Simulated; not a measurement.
# SiO2 (Quartz, P3_121): phonons and vibrational spectra

Task: relax SiO2 (Quartz, P3_121), then find its harmonic phonons.

Program: an electronic-structure code. Level of theory: DFT PBE, scalar-relativistic, plane waves, PAW; PAW set soft_1. Results are calculated unless marked as measured.

## (1) Starting point

The structure is trigonal, space group P3_121 (No. 152). The conventional cell has a = 4.916 Å, b = 4.916 Å, c = 5.409 Å, α = 90.00°, β = 90.00°, γ = 120.00°. Nearest to Si lie 4 O at 1.61 Å. Nearest to O lie 2 Si at 1.61 Å. Farther neighbours and most contacts between anions are not listed.

## (2) Relaxation

Harmonic phonons are second derivatives at a point where the forces vanish, and they are wanted at zero stress, so atoms and cell are relaxed first.

File input.yaml:

```yaml
crystal:
  lattice:
    - [4.9158, 0.0, 0.0]
    - [-2.4579, 4.2572076799, 0.0]
    - [0.0, 0.0, 5.4091]
  atoms:
    - { symbol: Si, position: [0.5303, 0.0, 0.3333333333] }
    - { symbol: Si, position: [0.0, 0.5303, 0.6666666667] }
    - { symbol: Si, position: [0.4697, 0.4697, 0.0] }
    - { symbol: O, position: [0.1462, 0.4142, 0.881] }
    - { symbol: O, position: [0.5858, 0.732, 0.2143333333] }
    - { symbol: O, position: [0.268, 0.8538, 0.5476666667] }
    - { symbol: O, position: [0.4142, 0.1462, 0.119] }
    - { symbol: O, position: [0.732, 0.5858, 0.7856666667] }
    - { symbol: O, position: [0.8538, 0.268, 0.4523333333] }
kpoints:
  mp_grid: { grid: [6, 6, 4] }
hamiltonian:
  xc: pbe
  pseudopotentials: { kind: paw, paw: { folder: soft_1 } }
scf:
  occupations: { method: gaussian, width: 0.02 }
output:
  forces: true
  stress: true
  eigenvalues: true
  write_density: true
  write_potential: true
  elf: true
  volumetric_format: npy
relax:
  adjacent_minimum: "off"
  f_tol: 0.005
  max_steps: 80
  cell: { stress_tol: 0.05 }
```

Command:

```console
> dft run input.yaml --threads 4 --pin off --max-ram 8192MiB --backend cpu --events-out ev --progress --plain --runs-dir out
```

Numbers of over 12 decimals in the logs are rounded to 6 here.

Output:

```text
Engine: dft, x86_64-unknown-linux-gnu
Pseudopotentials: kind: paw
Pseudopotential: Si, paw, valence charge 4, recommended cutoff 420 eV (normal), soft_1/Si.paw
Pseudopotential: O, paw, valence charge 6, recommended cutoff 420 eV (normal), soft_1/O.paw
Functional definition: PBE
  parameter kappa = 0.804
  parameter beta = 0.066725
  exchange = pbe_x(kappa = kappa, mu = beta*pi^2/3)
  correlation = pbe_c(beta = beta)
Crystal: 9 atoms, lattice volume = 113.199 Å³
Basis set: ecut = 420 eV, 2209 PW (Γ), exchange–correlation on 72×72×80 points (8 copies of the dense FFT grid, shifted against one another)
Bands: 33, of which v1, the nominal top of the filled ones, is band 24 counted from 1 (23 counted from 0)
Symmetry: 6 space group operations
Space group: P3121 (ITA 152), of the structure as read, at distance tolerance 4.8e-5 Å
k-points: 24 of 144 (time reversal used)
Non-local potential: Si, projectors of the file, l = 0: 2, l = 1: 2, l = 2: 1
Non-local potential: O, projectors of the file, l = 0: 2, l = 1: 2, l = 2: 1
PAW form: soft (Blöchl's): semilocal exchange-correlation on the pseudo side does not see the compensation charge
PAW one-centre angular grid: Si, 110 points (default); XC on 64 Gauss nodes
PAW one-centre angular grid: O, 110 points (default); XC on 64 Gauss nodes
Initial density: superposition of atomic densities (chi_scale 0.1, normalization cell, long waves kept (reshape's long-wave potential 0.01 eV rms))
Initial wavefunctions: pseudopotential atomic-orbital guess
Functional: x = pbe(κ = 0.804, μ = 0.219515), c = pbe(β = 0.066725)
SCF iter   1: F=—  HF=-5327.309969 eV  |F-HF|=—  |Δ(HF+E_count)|=         —  Δρ=1.35e-1  dr2=1.84e1  ethr=3.10e-3  ⟨swp⟩=7.0  Hψ=4134  notcnv=0
preconditioner: auto → Resta (q_TF=auto, 2.365 Å⁻¹)  ε∞=2.8  [insulator: Δε(μ)=7.406 eV  Ē_g=18.263 eV  σ=0.020 eV  W_gap=1.00  n_scr=22 (ndim 8)  ℏωp=24.2 eV  f_vac=0.003  D(μ)=0.00/eV (n_scr^D=0)  ε∞_Penn≈2.8]
SCF iter   2: F=—  HF=-5322.198806 eV  |F-HF|=—  |Δ(HF+E_count)|=    5.11e0  Δρ=4.38e-2  dr2=9.38e-1  ethr=3.10e-3  ⟨swp⟩=3.9  Hψ=2112  notcnv=0  defer=60
SCF iter   3: F=—  HF=-5322.138096 eV  |F-HF|=—  |Δ(HF+E_count)|=   6.07e-2  Δρ=2.18e-2  dr2=2.92e-1  ethr=1.95e-3  ⟨swp⟩=2.0  Hψ=888  notcnv=0  defer=60
SCF iter   4: F=—  HF=-5322.157011 eV  |F-HF|=—  |Δ(HF+E_count)|=   1.89e-2  Δρ=1.73e-3  dr2=2.94e-3  ethr=6.09e-4  ⟨swp⟩=3.0  Hψ=1463  notcnv=0  defer=60
SCF iter   5: F=—  HF=-5322.161348 eV  |F-HF|=—  |Δ(HF+E_count)|=   4.34e-3  Δρ=5.61e-4  dr2=2.90e-4  ethr=6.12e-6  ⟨swp⟩=2.9  Hψ=1490  notcnv=0  defer=60
SCF iter   6: F=—  HF=-5322.161479 eV  |F-HF|=—  |Δ(HF+E_count)|=   1.31e-4  Δρ=7.65e-5  dr2=8.46e-6  ethr=6.04e-7  ⟨swp⟩=2.0  Hψ=1313  notcnv=0  defer=60
SCF iter   7: F=—  HF=-5322.161489 eV  |F-HF|=—  |Δ(HF+E_count)|=   9.83e-6  Δρ=1.33e-5  dr2=1.69e-7  ethr=1.76e-8  ⟨swp⟩=2.0  Hψ=1350  notcnv=0  defer=60
[...]
SCF iter   4: F=-5322.265495 eV  HF=-5322.265495 eV  |F-HF|=1.04e-9  |Δ(HF+E_count)|=   8.41e-7  Δρ=4.53e-7  dr2=6.92e-11  ethr=1.00e-12  ⟨swp⟩=6.9  Hψ=5161  notcnv=0
SCF 10 converged in 4 iterations: F = -5322.265495 eV  dr2 = 6.92e-11
relax step  10: F+E_penalty+E_count = -5322.26549532 eV  Δ(F+E_penalty+E_count) = -2.637e-3 eV  max|allowed force component| = 2.377e-3 eV/Å  Δτ_max = 0.0000 Å  P = -0.001 GPa  Ω = 120.268 Å³  stress off target by 2.44e-3 GPa  SCF on the basis re-selected at this cell (its energy is not comparable with the rows above)  (4 SCF iters)
basis re-selected at this cell: Δ(F+E_penalty+E_count) = -2.637e-3 eV, ΔP = +0.016 GPa vs the last step (what re-selecting the basis moved, of the pressure what is left beyond the Pulay correction that the steps carried, after the strain that the cell walked since its last selection, with what the two solves' SCF thresholds leave and, on support functions, any second-order correction that the steps lacked; it is no m [...]
SCF converged after 4 iterations
Free energy (F): -5322.265495 eV
Harris-Foulkes:  -5322.265495 eV  (|F-HF|=1.04e-9)
Internal energy: -5322.265495 eV  (E = F + TS)
E sigma→0 (E₀):  -5322.265495 eV
Fermi energy:    4.807325 eV
--- Per-component energies (eV) ---
  E_band       = -230.018628
  E_kinetic    = 1163.238438
  E_local      = -3032.574987  (includes V_loc(G=0)·N_el)
  E_nonlocal   = 379.090457
  E_hartree    = 1114.593760
  E_xc         = -601.907308
  E_vxc        = -695.459449  (∫ρ·V_xc dr)
  E_paw        = -2517.897068  (= ΣΔE_a)
  E_vpaw       = -273.505520  (= ΣTr[D̂ρ^β])
  E_aug_tail   = 0.005021  (compensation charges beyond the density's cutoff)
  E_ewald      = -1826.813810
  E_smearing   = -0.000000  (= −TS)
  E_closure    = 0.000000  (closes the sum)
  Σ components = -5322.265495   (vs F -5322.265495, Δ=0.00e0)
--- Forces (eV/Å), atoms counted from 1 ---
  atom   1  Si     0.00129757     0.00000000    -0.00000000
  atom   2  Si    -0.00064879     0.00112373    -0.00000000
  atom   3  Si    -0.00064879    -0.00112373     0.00000000
  atom   4  O      0.00227992     0.00080604     0.00083409
  atom   5  O     -0.00183801     0.00157145     0.00083409
  atom   6  O     -0.00044191    -0.00237749     0.00083409
  atom   7  O     -0.00044191     0.00237749    -0.00083409
  atom   8  O      0.00227992    -0.00080604    -0.00083409
  atom   9  O     -0.00183801    -0.00157145    -0.00083409
  max |Σ_I F_I| component: 2.56e-17 eV/Å
--- Stress (GPa, compression-positive) ---
       -0.002431      -0.000000       0.000000
       -0.000000      -0.002431       0.000000
        0.000000       0.000000       0.002439
  P = ⅓ Tr σ = -0.0008 GPa (-0.008 kbar)
--- Band table (eV; the first three rows and the last of 24) ---
  k-point 0: bands = [... 20 lower, 1.0194, 1.4633, 1.6366, 1.6366, 7.6495, 11.0572, 11.0572, 11.3193, ... 5 higher]
  k-point 1: bands = [... 20 lower, 0.9727, 1.5874, 1.7026, 1.8944, 8.2277, 10.7910, 10.9491, 10.9750, ... 5 higher]
  k-point 2: bands = [... 20 lower, 0.8363, 1.8359, 1.8359, 1.8433, 9.5467, 9.5467, 10.7661, 11.5460, ... 5 higher]
  k-point 23: bands = [... 20 lower, 1.0653, 1.2050, 1.4008, 1.4008, 10.3699, 11.5331, 11.5331, 11.7783, ... 5 higher]
--- Relaxed structure (8 steps of the walk, 8 accepted, 2 SCFs on fresh bases) ---
  F+E_penalty+E_count = -5322.26549532 eV   max|allowed force component| = 2.377e-3 eV/Å   (the final SCF, on the basis selected at the relaxed cell)
  cell:  # Å, volume = 120.2678 Å³
    - [5.020707, -7.76468289307799e-18, 0]
    - [-2.510354, 4.348060, 0]
    - [0, 0.0, 5.509207]
  atoms:
    - { symbol: Si, position: [0.523544, 0, 0.333333] }
    - { symbol: Si, position: [-1.1102230246251565e-16, 0.523544, 0.666667] }
    - { symbol: Si, position: [0.476456, 0.476456, -1.2471847166850153e-19] }
    - { symbol: O, position: [0.158543, 0.414434, 0.872201] }
    - { symbol: O, position: [0.585566, 0.744108, 0.205535] }
    - { symbol: O, position: [0.255892, 0.841457, 0.538868] }
    - { symbol: O, position: [0.414434, 0.158543, 0.127799] }
    - { symbol: O, position: [0.744108, 0.585566, 0.794465] }
    - { symbol: O, position: [0.841457, 0.255892, 0.461132] }
```

It took 49 s on 4 threads of Intel Xeon at 2.50GHz (Skylake/Cascade Lake), shared host; peak memory 0.46 GiB.

The steps of the relaxation:

| step | energy less that of the first step (eV) | largest force component (eV/Å) | pressure (GPa) | volume (Å³) |
| --- | --- | --- | --- | --- |
| 1 | 0.0000 | 0.3516 | 7.22 | 113.20 |
| 2 | -0.0621 | 0.1948 | 3.66 | 115.38 |
| 3 | -0.0828 | 0.0428 | 0.11 | 117.79 |
| 4 | -0.0842 | 0.0415 | 0.31 | 118.56 |
| 5 | -0.0839 | 0.0175 | -0.02 | 119.26 |
| 6 | -0.0840 | 0.0009 | 0.00 | 119.26 |
| 7 | -0.1027 | 0.0006 | 0.28 | 119.26 |
| 8 | -0.1019 | 0.0041 | 0.04 | 120.03 |
| 9 | -0.1014 | 0.0023 | -0.02 | 120.27 |
| 10* | -0.1040 | 0.0024 | 0.00 | 120.27 |

Relaxation steps marked * repeat the geometry before them on a plane-wave basis chosen anew for their cell, so energy and pressure can jump there. The log counts 2 steps on a newly chosen plane-wave basis, not all of them marked here; energy and pressure can jump at such steps.

The run keeps the 6 symmetry operations that it works with, so distortions that break them were not tested.

| conventional cell, symmetrised | before | after | change |
| --- | --- | --- | --- |
| a (Å) | 4.916 | 5.021 | +2.1 % |
| b (Å) | 4.916 | 5.021 | +2.1 % |
| c (Å) | 5.409 | 5.509 | +1.9 % |
| volume (Å³/atom) | 12.58 | 13.36 | +6.2 % |

The atoms that moved most (Å, as changes of fractional coordinates times the final cell):

| atom | dx | dy | dz | length |
| --- | --- | --- | --- | --- |
| O6 | -0.030 | -0.054 | -0.048 | 0.078 |
| O9 | -0.032 | -0.053 | 0.048 | 0.078 |
| O4 | 0.061 | 0.001 | -0.048 | 0.078 |
| O7 | -0.030 | 0.054 | 0.048 | 0.078 |
| O8 | 0.061 | -0.001 | 0.048 | 0.078 |
| O5 | -0.032 | 0.053 | -0.048 | 0.078 |
| Si2 | 0.017 | -0.029 | 0.000 | 0.034 |
| Si3 | 0.017 | 0.029 | 0.000 | 0.034 |

A gap read on the k-mesh alone can miss the band edges.

This step gave:

| Item | Value |
| --- | --- |
| pressure | -8.08e-4 GPa |
| gap on the k-mesh | 5.684 eV |
| volume per atom | 13.36 Å³ |
| direct gap on mesh | 6.013 eV |

ELF in the ac plane at fractional y = 0.159, with atoms of O within 0.2 Å of it. It is the smooth field of the valence electrons, not physical close to the nuclei.

Values, 15 rows by 14 columns, each cell a mean:
```
0.47 0.29 0.10 0.10 0.34 0.58 0.61 0.47 0.23 0.05 0.01 0.03 0.16 0.40
0.59 0.48 0.22 0.07 0.08 0.16 0.17 0.10 0.04 0.01 0.01 0.05 0.24 0.50
0.51 0.46 0.25 0.07 0.02 0.02 0.02 0.02 0.01 0.01 0.02 0.04 0.15 0.36
0.23 0.25 0.13 0.03 0.01 0.01 0.01 0.01 0.01 0.03 0.05 0.05 0.06 0.11
0.04 0.05 0.03 0.01 0.02 0.03 0.02 0.01 0.03 0.11 0.25 0.27 0.16 0.06
0.07 0.01 0.01 0.01 0.06 0.09 0.06 0.04 0.09 0.34 0.58 0.65 0.55 0.28
0.27 0.04 0.01 0.03 0.11 0.15 0.10 0.08 0.25 0.60 0.77 0.81 0.80 0.65
0.46 0.08 0.01 0.02 0.07 0.10 0.11 0.15 0.46 0.77 0.80 0.77 0.83 0.78
0.44 0.07 0.01 0.01 0.04 0.08 0.12 0.17 0.48 0.80 0.82 0.79 0.82 0.75
0.24 0.03 0.01 0.08 0.19 0.31 0.38 0.26 0.27 0.60 0.78 0.77 0.72 0.57
0.06 0.01 0.09 0.35 0.59 0.70 0.75 0.64 0.32 0.27 0.44 0.46 0.37 0.22
0.01 0.02 0.23 0.61 0.79 0.78 0.76 0.82 0.62 0.26 0.15 0.12 0.08 0.03
0.01 0.03 0.28 0.69 0.81 0.56 0.46 0.79 0.72 0.35 0.09 0.03 0.02 0.01
0.03 0.03 0.17 0.59 0.80 0.65 0.60 0.80 0.69 0.32 0.06 0.01 0.01 0.02
0.18 0.08 0.07 0.34 0.70 0.81 0.82 0.77 0.55 0.20 0.03 0.01 0.04 0.13
```
Columns run along a (5.0 Å), rows up along c (5.5 Å). Atoms in or near the plane, at fractional coordinates: O at (0.41, 0.13).

Electrostatic potential energy in the ac plane at fractional y = 0.159, with atoms of O within 0.2 Å of it. With pseudopotentials it is smooth inside the atoms' cores, unlike the true potential.

Values in eV, 15 rows by 14 columns, each cell a mean:
```
 10   9   8   7   6   6   7   8   9   9   9   9  10  10
 10   9   9   8   7   7   8   9   9   9   9   9   9  10
 10  10   9   9   8   8   8   9   9   8   8   8   9   9
 10  10  10   9   9   9   9   9   9   8   8   8   8   9
  9  10  10  10   9   9   9   9   8   8   8   8   8   9
  9  10  10  10  10   9   9   8   8   7   7   6   7   9
 10  10  10  10   9   8   7   6   5   4  -5 -11   0   8
 10  10  10  10   9   7   4   1  -1  -5 -25 -29 -16   6
 10  10  10   9   8   6   1  -8 -14 -13 -25 -27 -12   7
 10  10  10   9   8   5  -1 -16 -25 -20 -10  -5   3   9
 10  10  10   9   7   2  -4 -12 -20 -16  -4   3   7   9
 10  10   9   8  -3 -22 -26 -14  -6  -4   1   5   8   9
 10   9   9   6 -16 -31 -31 -24   0   4   5   7   9   9
 10   9   8   6 -14 -30 -30 -19   5   7   8   8   9  10
 10   9   8   7   1 -12 -13   2   8   9   9   9  10  10
```
Columns run along a (5.0 Å; values clipped at the 3rd and 97th percentile), rows up along c (5.5 Å). Atoms in or near the plane, at fractional coordinates: O at (0.41, 0.13).

Valence density in the ac plane at fractional y = 0.159, with atoms of O within 0.2 Å of it. It is the smooth field of the valence electrons, not physical close to the nuclei.

Ten steps, logarithmic in the rise over the least value, from '0' (0.0 e/Å³) to '9' (6.8 e/Å³), each cell a mean:
```
11112332100001
22111111000011
21100000000011
11000000000001
00000000011111
00000000123432
10000111246653
10000112367874
10000122467864
10001233356652
00013555433321
00136886432110
00147998521000
00147997420000
11135675310000
```
Columns run along a (5.0 Å), rows up along c (5.5 Å). Atoms in or near the plane, at fractional coordinates: O at (0.41, 0.13).

In this step the volume went from 12.58 to 13.36 Å³/atom.

## (3) Relaxing to small forces for the phonons

Phonons need a cell at rest on their own settings, so the relaxation is repeated with tight tolerances on forces and stress on the k mesh and occupations of the first response run.

File input.yaml:

```yaml
crystal:
  lattice:
    - [5.0207070689, 0.0, 0.0]
    - [-2.5103535345, 4.3480598667, 0.0]
    - [0.0, 0.0, 5.5092065508]
  atoms:
    - { symbol: Si, position: [0.5235435865, 0.0, 0.3333333333] }
    - { symbol: Si, position: [0.0, 0.5235435865, 0.6666666667] }
    - { symbol: Si, position: [0.4764564135, 0.4764564135, 0.0] }
    - { symbol: O, position: [0.1585426863, 0.4144344775, 0.8722013969] }
    - { symbol: O, position: [0.5855655225, 0.7441082089, 0.2055347303] }
    - { symbol: O, position: [0.2558917911, 0.8414573137, 0.5388680636] }
    - { symbol: O, position: [0.4144344775, 0.1585426863, 0.1277986031] }
    - { symbol: O, position: [0.7441082089, 0.5855655225, 0.7944652697] }
    - { symbol: O, position: [0.8414573137, 0.2558917911, 0.4611319364] }
kpoints:
  mp_grid: { grid: [6, 6, 4] }
hamiltonian:
  xc: pbe
  pseudopotentials: { kind: paw, paw: { folder: soft_1 } }
scf:
  occupations: { method: fixed }
output:
  forces: true
  stress: true
  eigenvalues: true
relax:
  adjacent_minimum: "off"
  f_tol: 0.001
  max_steps: 60
  cell: { stress_tol: 0.01 }
```

Output:

```text
[...]
Crystal: 9 atoms, lattice volume = 120.268 Å³
Basis set: ecut = 420 eV, 2365 PW (Γ), exchange–correlation on 72×72×80 points (8 copies of the dense FFT grid, shifted against one another)
Bands: 33, of which v1, the nominal top of the filled ones, is band 24 counted from 1 (23 counted from 0)
Symmetry: 6 space group operations
[...]
k-points: 24 of 144 (time reversal used)
[...]
- { symbol: Si, position: [0, 0.523378, 0.666667] }
    - { symbol: Si, position: [0.476622, 0.476622, 0] }
    - { symbol: O, position: [0.158880, 0.414477, 0.871974] }
    - { symbol: O, position: [0.585523, 0.744403, 0.205307] }
    - { symbol: O, position: [0.255597, 0.841120, 0.538641] }
    - { symbol: O, position: [0.414477, 0.158880, 0.128026] }
    - { symbol: O, position: [0.744403, 0.585523, 0.794693] }
    - { symbol: O, position: [0.841120, 0.255597, 0.461359] }
[key lines of the parts left out:]
SCF converged after 6 iterations
Free energy (F): -5322.265408 eV
Fermi energy:    1.960000 eV
P = ⅓ Tr σ = 0.0047 GPa (0.047 kbar)
```

It took 30 s on 4 threads; peak memory 0.46 GiB.

Little changed from the start: no atom moved by 0.005 Å and no cell edge by 0.1 %.

Numbers from this step:

```
pressure        : 0.004694 GPa
volume per atom : 13.37 Å³
```

The largest force component left is 0.38 meV/Å and the pressure is 0.005 GPa, within the tolerances set. The cell now holds 13.37 Å³/atom.

(Continued in part 2 of 2.)

[Logs are printed without paths, hosts, clocks, repeated set-up lines and the standing remarks that a program may print on its own settings, such as how far it seeks lower states.]

[Hosts, paths, dates, database ids (printed as entryN), source tags and the programs' standing remarks are cut or masked in the printed files.]
